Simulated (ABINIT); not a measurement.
# Beyond one shot: LiHF2 (C2/m), part 2 of 2

Wanted: G0W0 and self-consistent gaps of LiHF2 (C2/m), with the cost of the cycles.

ABINIT 10.8.3; PBEsol and many-body steps on it, plane waves. Known limits of the many-body steps: not at the basis limit; coarse k mesh.

So far. Step 11 (QSGW, cycle 3): Against the cycle before, the gap moves by +0.049 eV.

## (14) QSGW, cycle 4

This step: QSGW on PBEsol, plane waves, norm-conserving pseudopotentials.

The input, run.abi:

```
acell 3*1.0 Angstrom
rprim 
  2.547496000000 -1.534899000000 0.000000000000
  2.547496000000 1.534899000000 0.000000000000
  -2.526944000000 -0.000000000000 4.201520000000
ntypat 3
znucl 3 1 9
natom 4
typat 1 2 3 3
xred 
  0.000000000000 0.000000000000 0.000000000000
  0.000000000000 0.000000000000 0.500000000000
  0.209803000000 0.209803000000 0.750702000000
  0.790197000000 0.790197000000 0.249298000000
pp_dirpath "pseudos"
pseudos "Li.upf, H.upf, F.upf"
ecut 36
ngkpt 4 4 2
nshiftk 1
shiftk 0 0 0
kptopt 1
chksymbreak 0
istwfk *1
occopt 1
irdwfk 1
optdriver 4
nband 22
gwcalctyp 28
ecutsigx 36
symsigma 0
nkptgw 14
kptgw 
  0.0000000000 0.0000000000 0.0000000000
  0.2500000000 0.0000000000 0.0000000000
  0.5000000000 0.0000000000 0.0000000000
  0.2500000000 0.2500000000 0.0000000000
  0.5000000000 0.2500000000 0.0000000000
  -0.2500000000 0.2500000000 0.0000000000
  0.5000000000 0.5000000000 0.0000000000
  0.0000000000 0.0000000000 0.5000000000
  0.2500000000 0.0000000000 0.5000000000
  0.5000000000 0.0000000000 0.5000000000
  0.2500000000 0.2500000000 0.5000000000
  0.5000000000 0.2500000000 0.5000000000
  -0.2500000000 0.2500000000 0.5000000000
  0.5000000000 0.5000000000 0.5000000000
bdgw 
  1 15
  1 15
  1 15
  1 15
  1 15
  1 15
  1 15
  1 15
  1 15
  1 15
  1 15
  1 15
  1 15
  1 15
ecuteps 3.2
irdscr 1
ppmodel 1
irdqps 1
indata_prefix "in"
outdata_prefix "out"
tmpdata_prefix "tmp"
```

Run with:

```
$ OMP_NUM_THREADS=1 mpirun -n 4 abinit run.abi > log
```

It took 18 s on 4 MPI ranks of Arm Neoverse V1, shared host; peak memory 0.93 GiB; 72 s of CPU time.

Numbers from this step:

```yaml
quasiparticle_gap_on_the_mesh: 14.54 eV
gap_of_the_density_functional_on_the_mesh: 8.408 eV
k_of_the_valence_top: 0, 0, 0
k_of_the_conduction_bottom: 0, 0, 0
least_direct_quasiparticle_gap_on_the_computed_points: 14.54 eV
```

Against the cycle before, the gap moves by +0.026 eV.

## (15) Screening, 4×4×2 mesh, 22 bands, screening to 87.1 eV

This step: RPA screening on PBEsol, plane waves, norm-conserving pseudopotentials.

The input, run.abi:

```
acell 3*1.0 Angstrom
rprim 
  2.547496000000 -1.534899000000 0.000000000000
  2.547496000000 1.534899000000 0.000000000000
  -2.526944000000 -0.000000000000 4.201520000000
ntypat 3
znucl 3 1 9
natom 4
typat 1 2 3 3
xred 
  0.000000000000 0.000000000000 0.000000000000
  0.000000000000 0.000000000000 0.500000000000
  0.209803000000 0.209803000000 0.750702000000
  0.790197000000 0.790197000000 0.249298000000
pp_dirpath "pseudos"
pseudos "Li.upf, H.upf, F.upf"
ecut 36
ngkpt 4 4 2
nshiftk 1
shiftk 0 0 0
kptopt 1
chksymbreak 0
istwfk *1
occopt 1
irdwfk 1
optdriver 3
nband 22
ecuteps 3.2
inclvkb 2
awtr 1
symchi 1
gwcalctyp 28
mbpt_sciss 6.746 eV
nqptdm 1
qptdm 
  0 0 0
indata_prefix "in"
outdata_prefix "out"
tmpdata_prefix "tmp"
```

Elapsed: 2.8 s, on 4 MPI ranks; peak memory 0.11 GiB; 11 s of CPU time.

This step gave:

| Item | Value |
| --- | --- |
| ε∞ with local fields, on this mesh, along the program's q direction | 1.730 |
| the same without local fields | 1.771 |
| plasma frequency | 27.48 eV |
| plane waves in the screening matrix | 63 |

This screening uses the functional's bands under a rigid shift, the mean opening of the cycle before.

## (16) Screening, 4×4×2 mesh, 22 bands, screening to 87.1 eV

This step: RPA screening on PBEsol from quasiparticle energies and orbitals, plane waves, norm-conserving pseudopotentials.

Changes to run.abi since step 15:

```diff
@@ -31,7 +31,19 @@
 symchi 1
+irdqps 1
 gwcalctyp 28
-mbpt_sciss 6.746 eV
-nqptdm 1
+nqptdm 13
 qptdm 
-  0 0 0
+  0.2500000000 0.0000000000 0.0000000000
+  0.5000000000 0.0000000000 0.0000000000
+  0.2500000000 0.2500000000 0.0000000000
+  0.5000000000 0.2500000000 0.0000000000
+  -0.2500000000 0.2500000000 0.0000000000
+  0.5000000000 0.5000000000 0.0000000000
+  0.0000000000 0.0000000000 0.5000000000
+  0.2500000000 0.0000000000 0.5000000000
+  0.5000000000 0.0000000000 0.5000000000
+  0.2500000000 0.2500000000 0.5000000000
+  0.5000000000 0.2500000000 0.5000000000
+  -0.2500000000 0.2500000000 0.5000000000
+  0.5000000000 0.5000000000 0.5000000000
 indata_prefix "in"
```

The input, mrgscr.stdin:

```
2
merged
q0_SCR
out_SCR
1
```

Run with:

```
$ OMP_NUM_THREADS=1 mpirun -n 4 abinit run.abi > log; mrgscr < mrgscr.stdin
```

The job ended after 4 s (4 MPI ranks; peak memory 0.38 GiB).

This step gave:

* plasma frequency: 27.48 eV
* plane waves in the screening matrix: 63

This screening reads the quasiparticle levels of the cycle before.

## (17) QSGW, cycle 5

This step: QSGW on PBEsol, plane waves, norm-conserving pseudopotentials.

Changes to run.abi since step 16:

```diff
@@ -25,12 +25,10 @@
 irdwfk 1
-optdriver 3
+optdriver 4
 nband 22
-ecuteps 3.2
-inclvkb 2
-awtr 1
-symchi 1
-irdqps 1
 gwcalctyp 28
-nqptdm 13
-qptdm 
+ecutsigx 36
+symsigma 0
+nkptgw 14
+kptgw 
+  0.0000000000 0.0000000000 0.0000000000
   0.2500000000 0.0000000000 0.0000000000
@@ -48,2 +46,21 @@
   0.5000000000 0.5000000000 0.5000000000
+bdgw 
+  1 15
+  1 15
+  1 15
+  1 15
+  1 15
+  1 15
+  1 15
+  1 15
+  1 15
+  1 15
+  1 15
+  1 15
+  1 15
+  1 15
+ecuteps 3.2
+irdscr 1
+ppmodel 1
+irdqps 1
 indata_prefix "in"
```

Run with:

```
$ OMP_NUM_THREADS=1 mpirun -n 4 abinit run.abi > log
```

Run time: 18 s. Hardware: 4 MPI ranks; peak memory 0.93 GiB; 72 s of CPU time.

This step gave:

```
quasiparticle gap on the mesh                         : 14.54 eV
gap of the density functional on the mesh             : 8.408 eV
k of the valence top                                  : 0, 0, 0
k of the conduction bottom                            : 0, 0, 0
least direct quasiparticle gap on the computed points : 14.54 eV
```

Against the cycle before, the gap moves by −0.002 eV.

## (18) The runs together

Times are wall times on 4 MPI ranks of Arm Neoverse V1, shared host, good to a factor of about two. A run's time includes the screening step that it read.

```
          run   mesh  bands  screening cutoff (eV)  DFT gap (eV)  gap on the mesh (eV)  direct (eV)  ε∞ used   time
         G0W0  4×4×2     22                   87.1         8.408                12.977       12.977     2.03  7.2 s
QSGW, cycle 1  4×4×2     22                   87.1         8.408                13.591       13.591     2.03   23 s
QSGW, cycle 2  4×4×2     22                   87.1         8.408                14.465       14.465     1.76   25 s
QSGW, cycle 3  4×4×2     22                   87.1         8.408                14.514       14.514     1.73   25 s
QSGW, cycle 4  4×4×2     22                   87.1         8.408                14.540       14.540     1.73   25 s
QSGW, cycle 5  4×4×2     22                   87.1         8.408                14.538       14.538     1.73   25 s
```

## (19) What came out

| Property | Result |
| --- | --- |
| G0W0 | 12.977 eV |
| QSGW, cycle 1 | 13.591 eV |
| QSGW, cycle 2 | 14.465 eV |
| QSGW, cycle 3 | 14.514 eV |
| QSGW, cycle 4 | 14.540 eV |
| QSGW, cycle 5 | 14.538 eV |
| known limits | not at the basis limit; coarse k mesh |

In words: Only the bands that the input lists are updated; the others, empty or deep, keep the functional's energies or take a rigid shift. QSGW ends at 14.54 eV, +1.56 eV from G0W0, after 5 cycles that took 2 min beside the first screening; the last moved the gap by 0.002 eV. Bands and cutoff are finite, so the gap is not at the basis limit. The miss can reach some tenths of an eV and take either sign; the mesh is an error of its own. The 4×4×2 mesh is coarse for this cell, which bears on the long-range parts of exchange and screening. In the updated screening the q = 0 part is built from Kohn-Sham bands under a rigid shift, the other q from the quasiparticle levels.

[Paths, hosts, dates, memory and timing lines, banners, echoed tables and standing remarks are left out of the program output.]

[Logs are printed without paths, hosts, clocks, repeated set-up lines and the standing remarks that a program may print on its own settings, such as how far it seeks lower states.]

[Runs of the session that timed out or met a known fault of the program may be left out.]

[Hosts, paths, dates, database ids (printed as entryN), source tags and the programs' standing remarks are cut or masked in the printed files.]

[G0W0 gaps are taken among the corrected bands and points alone; a level outside them can change the order at an edge.]

[Where the unnamed code stands beside ABINIT at settings called matched, ABINIT's density can come from a denser mesh and the files from another edition; pairs whose starting gaps differed by over 0.03 eV were left out, so agreement reads better than it is.]
